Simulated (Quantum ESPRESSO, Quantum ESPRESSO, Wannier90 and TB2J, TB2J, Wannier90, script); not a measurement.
# CrTe: a test of exchange couplings that could not be completed

Aim: exchange couplings of CrTe from a Wannier model, and a test of them on the energies of other orders.

Main program and level: Quantum ESPRESSO, Wannier90 and TB2J; PBE, plane waves, collinear spins.

This is a report of a sequence of runs, with most program output left out.

## Step 1: Set-up

It takes space group P6_3/mmc (No. 194, hexagonal). Conventional cell: a = 3.981 Å, b = 3.981 Å, c = 6.211 Å, α = 90.00°, β = 90.00°, γ = 120.00°. Nearest to Cr lie 6 Te at 2.77 Å and 2 Cr at 3.11 Å. Te has 6 Cr at 2.77 Å nearest. Farther neighbours and most contacts between anions are not listed.

The cell is taken from the Crystallography Open Database. 

## Step 2: Collinear state

Isotropic couplings come from the two spin channels of a collinear state, so this run has no spin–orbit coupling. It also sets the energy scale for the windows.

Starting order: parallel moments.

Contents of scf.in:

```
&control
  calculation = 'scf', prefix = 'w', outdir = './tmp', pseudo_dir = './pseudo'
/
&system
  ibrav = 0, nat = 4, ntyp = 2
  ecutwfc = 80
  occupations = 'smearing', smearing = 'fd', degauss = 0.003675
  nbnd = 41
  nspin = 2
  starting_magnetization(1) = 0.321
/
&electrons
  conv_thr = 1e-09, mixing_beta = 0.4, mixing_mode = 'plain', electron_maxstep = 100
/
CELL_PARAMETERS angstrom
 3.98100000 0.00000000 0.00000000
 -1.99050000 3.44764713 0.00000000
 0.00000000 0.00000000 6.21100000
ATOMIC_SPECIES
 Cr 1.0 Cr.upf
 Te 1.0 Te.upf
ATOMIC_POSITIONS crystal
 Cr 0.00000000 0.00000000 0.00000000
 Cr 0.00000000 0.00000000 0.50000000
 Te 0.33333333 0.66666667 0.25000000
 Te 0.66666667 0.33333333 0.75000000
K_POINTS automatic
 6 6 4 0 0 0
```

On the command line:

```
> OMP_NUM_THREADS=1 mpirun -n 4 pw.x -nk 4 -in scf.in > scf.out
```

The job ended after 57 s (4 MPI ranks of Arm Neoverse V2, shared host).

This step gave:

```
Fermi energy           : 13.68 eV
magnetization          : 7.51 μB
absolute magnetization : 7.96 μB
```

Spin moment in the sphere by atom:

```
atom  spin moment in the sphere (μB)
 Cr1                            3.50
 Cr2                            3.50
 Te3                           -0.08
 Te4                           -0.08
```

The run ends ferromagnetic, in the typed pattern.

## Step 3: Non-self-consistent run

This interface needs every point of a uniform mesh, without symmetry, and many empty states for the outer window.

Contents of nscf.in:

```
&control
  calculation = 'nscf', prefix = 'w', outdir = './tmp', pseudo_dir = './pseudo', verbosity = 'low'
/
&system
  ibrav = 0, nat = 4, ntyp = 2
  ecutwfc = 80
  occupations = 'smearing', smearing = 'fd', degauss = 0.003675
  nbnd = 50
  nspin = 2
  starting_magnetization(1) = 0.321
  nosym = .true., noinv = .true.
/
&electrons
  conv_thr = 1e-09, mixing_beta = 0.4, mixing_mode = 'plain', electron_maxstep = 100, diago_full_acc = .true.
/
CELL_PARAMETERS angstrom
 3.98100000 0.00000000 0.00000000
 -1.99050000 3.44764713 0.00000000
 0.00000000 0.00000000 6.21100000
ATOMIC_SPECIES
 Cr 1.0 Cr.upf
 Te 1.0 Te.upf
ATOMIC_POSITIONS crystal
 Cr 0.00000000 0.00000000 0.00000000
 Cr 0.00000000 0.00000000 0.50000000
 Te 0.33333333 0.66666667 0.25000000
 Te 0.66666667 0.33333333 0.75000000
K_POINTS crystal
48
 0.0000000000 0.0000000000 0.0000000000 0.02083333
 0.0000000000 0.0000000000 0.3333333333 0.02083333
 0.0000000000 0.0000000000 0.6666666667 0.02083333
 ... (the rest of the uniform mesh)
```

On the command line:

```
> OMP_NUM_THREADS=1 mpirun -n 4 pw.x -nk 4 -in nscf.in > nscf.out
```

Wall time 94 s (4 MPI ranks); 6.3 min of CPU time.

## Step 4: The interface to Wannier90, spin up

Overlaps and projections are written for Wannier90; the same call with spin_component = 'down' serves the other channel.

Contents of pw2wan.in:

```
&inputpp
  outdir = './tmp', prefix = 'w', seedname = 'w_up'
  write_mmn = .true., write_amn = .true., spin_component = 'up'
/
```

On the command line:

```
> OMP_NUM_THREADS=1 mpirun -n 4 pw2wannier90.x -in pw2wan.in > pw2wannier90_up.out
```

Elapsed: 19 s, on 4 MPI ranks; 76 s of CPU time.

## Step 5: Another try

This run tests a mistake that is easy to make.

Contents of w_up.win:

```
num_wann = 20
num_bands = 32
exclude_bands = 1-18
dis_win_max = 23.35
dis_froz_max = 20.9
dis_num_iter = 200
dis_conv_tol = 1e-7
dis_mix_ratio = 0.8
num_iter = 0
conv_tol = 1e-6
conv_window = 4
num_print_cycles = 50
guiding_centres = true
write_hr = true
write_xyz = true
begin projections
f=0.000000,0.000000,0.000000:s;d
f=0.000000,0.000000,0.500000:s;d
f=0.333333,0.666667,0.250000:s;p
f=0.666667,0.333333,0.750000:s;p
end projections
begin unit_cell_cart
ang
 3.98100000 0.00000000 0.00000000
 -1.99050000 3.44764713 0.00000000
 0.00000000 0.00000000 6.21100000
end unit_cell_cart
begin atoms_frac
Cr 0.00000000 0.00000000 0.00000000
Cr 0.00000000 0.00000000 0.50000000
Te 0.33333333 0.66666667 0.25000000
Te 0.66666667 0.33333333 0.75000000
end atoms_frac
mp_grid = 4 4 3
begin kpoints
 0.0000000000 0.0000000000 0.0000000000
 0.0000000000 0.0000000000 0.3333333333
 0.0000000000 0.0000000000 0.6666666667
 ... (the rest of the uniform mesh)
end kpoints
```

On the command line:

```
> OMP_NUM_THREADS=1 wannier90.x w_up > wannier90_bad.out
```

The run ended with an error.

The program's message: “dis_windows: More states in the frozen window than target WFs”

The fault put into the input: more frozen states than functions.

Every frozen state needs a function of its own, and at some k-point this window holds more states than there are functions. The top of the frozen window has to come down.

## Step 6: Wannier90, spin up

The subspace is chosen for smoothness across the zone with the frozen states kept; with no localisation steps the functions are the projections of the trial orbitals on that subspace.

w_up.win: that of step 5 with these lines changed.

```diff
@@ -4,3 +4,3 @@
 dis_win_max = 23.35
-dis_froz_max = 20.9
+dis_froz_max = 16.68
 dis_num_iter = 200
```

On the command line:

```
> OMP_NUM_THREADS=1 mpirun -n 4 wannier90.x w_up > wannier90_up.out
```

Read from the output:

```
gauge-invariant spread : 28.53 Å²
diagonal spread        : 0.1554 Å²
off-diagonal spread    : 10.25 Å²
total spread           : 38.94 Å²
```

Interpolated by postw90 (geninterp) along a path through the zone, the model misses the run's bands near the Fermi energy by 77 meV r.m.s. (481 meV at most).

## Step 7: Wannier90, spin down

w_dn.win is the same file as w_up.win; the overlaps are those of the other spin channel.

On the command line:

```
> OMP_NUM_THREADS=1 mpirun -n 4 wannier90.x w_dn > wannier90_dn.out
```

This step gave:

```
gauge-invariant spread : 30.40 Å²
diagonal spread        : 0.6486 Å²
off-diagonal spread    : 14.76 Å²
total spread           : 45.80 Å²
```

Interpolated by postw90 (geninterp) along a path through the zone, the model misses the run's bands near the Fermi energy by 49 meV r.m.s. (320 meV at most).

## Step 8: Couplings by TB2J

On the command line:

```
> OMP_NUM_THREADS=1 wann2J.py --posfile POSCAR --efermi 13.6833 --kmesh 7 7 5 --elements Cr --prefix_up w_up --prefix_down w_dn --emin -14.9 --nz 60 --rcut 8 --np 1 --output_path TB2J_results > tb2j.out
```

The first shells as TB2J gives them (meV; mean, least and largest), not tested:

```
 pair  distance (Å)  pairs    mean   least  largest
Cr-Cr         3.106      4   -25.6   -26.2    -25.1
Cr-Cr         3.981     12   0.843   0.790    0.937
Cr-Cr         5.049     24    2.54    2.33     2.79
Cr-Cr         6.211      4   0.282   0.185    0.379
Cr-Cr         6.895     12  -0.416  -0.467   -0.381
```

## Step 9: Order ferro ++

Contents of order.in:

```
&control
  calculation = 'scf', prefix = 'w', outdir = './tmp', pseudo_dir = './pseudo'
/
&system
  ibrav = 0, nat = 4, ntyp = 2
  ecutwfc = 80
  occupations = 'smearing', smearing = 'fd', degauss = 0.003675
  nspin = 2
  starting_magnetization(1) = 0.321
/
&electrons
  conv_thr = 1e-07, mixing_beta = 0.25, mixing_mode = 'local-TF', electron_maxstep = 100
/
CELL_PARAMETERS angstrom
 3.98100000 0.00000000 0.00000000
 -1.99050000 3.44764713 0.00000000
 0.00000000 0.00000000 6.21100000
ATOMIC_SPECIES
 Cr 1.0 Cr.upf
 Te 1.0 Te.upf
ATOMIC_POSITIONS crystal
 Cr 0.00000000 0.00000000 0.00000000
 Cr 0.00000000 0.00000000 0.50000000
 Te 0.33333333 0.66666667 0.25000000
 Te 0.66666667 0.33333333 0.75000000
K_POINTS automatic
 9 9 5 0 0 0
```

On the command line:

```
> OMP_NUM_THREADS=1 mpirun -n 4 pw.x -nk 4 -in order.in > order.out
```

The job ended after 81 s (4 MPI ranks).

The run ends ferromagnetic, with a largest moment of 3.47 μB and 0.001 eV an atom from the first run.

## Step 10: Order antiferro +−

order.in: that of step 9 with these lines changed.

```diff
@@ -4,3 +4,3 @@
 &system
-  ibrav = 0, nat = 4, ntyp = 2
+  ibrav = 0, nat = 4, ntyp = 3
   ecutwfc = 80
@@ -9,2 +9,3 @@
   starting_magnetization(1) = 0.321
+  starting_magnetization(2) = -0.321
 /
@@ -18,7 +19,8 @@
 ATOMIC_SPECIES
- Cr 1.0 Cr.upf
+ Cr1 1.0 Cr.upf
+ Cr2 1.0 Cr.upf
  Te 1.0 Te.upf
 ATOMIC_POSITIONS crystal
- Cr 0.00000000 0.00000000 0.00000000
- Cr 0.00000000 0.00000000 0.50000000
+ Cr1 0.00000000 0.00000000 0.00000000
+ Cr2 0.00000000 0.00000000 0.50000000
  Te 0.33333333 0.66666667 0.25000000
```

It took 2 min on 4 MPI ranks.

The run ends antiferromagnetic, with a largest moment of 3.27 μB and 0.036 eV an atom from the first run.

## Step 11: Order antiferro q=(0,1/2,0) +−+−

order.in: that of step 10 with these lines changed.

```diff
@@ -4,3 +4,3 @@
 &system
-  ibrav = 0, nat = 4, ntyp = 3
+  ibrav = 0, nat = 8, ntyp = 3
   ecutwfc = 80
@@ -16,3 +16,3 @@
  3.98100000 0.00000000 0.00000000
- -1.99050000 3.44764713 0.00000000
+ -3.98100000 6.89529427 0.00000000
  0.00000000 0.00000000 6.21100000
@@ -24,6 +24,10 @@
  Cr1 0.00000000 0.00000000 0.00000000
- Cr2 0.00000000 0.00000000 0.50000000
- Te 0.33333333 0.66666667 0.25000000
- Te 0.66666667 0.33333333 0.75000000
+ Cr2 0.00000000 0.50000000 0.00000000
+ Cr1 0.00000000 0.00000000 0.50000000
+ Cr2 0.00000000 0.50000000 0.50000000
+ Te 0.33333333 0.33333333 0.25000000
+ Te 0.33333333 0.83333333 0.25000000
+ Te 0.66666667 0.16666667 0.75000000
+ Te 0.66666667 0.66666667 0.75000000
 K_POINTS automatic
- 9 9 5 0 0 0
+ 10 5 5 0 0 0
```

The job ended after 11 min (4 MPI ranks).

The run ends antiferromagnetic, with a largest moment of 3.35 μB and 0.040 eV an atom from the first run.

## Step 12: What came out

```yaml
test_of_the_couplings: not completed
```

In words: The Wannier model misses the run's bands near the Fermi energy by more than the limits of 50 meV r.m.s. or 400 meV, so its couplings aren't tested.

[Logs and program files are shortened in this print: banners, set-up blocks, solver, clock and traceback lines can be left out without a mark of their own.]

[Logs are printed without paths, hosts, clocks, repeated set-up lines and the standing remarks that a program may print on its own settings, such as how far it seeks lower states.]

[Hosts, paths, dates, database ids (printed as entryN), source tags and the programs' standing remarks are cut or masked in the printed files.]

[Where a cell is said to come from a database of computed structures, the database is the Materials Project.]

[Lattice constants of own cells that a recipe calls measured were typed without a cited source.]

[This study's Quantum ESPRESSO runs used version 7.5.]
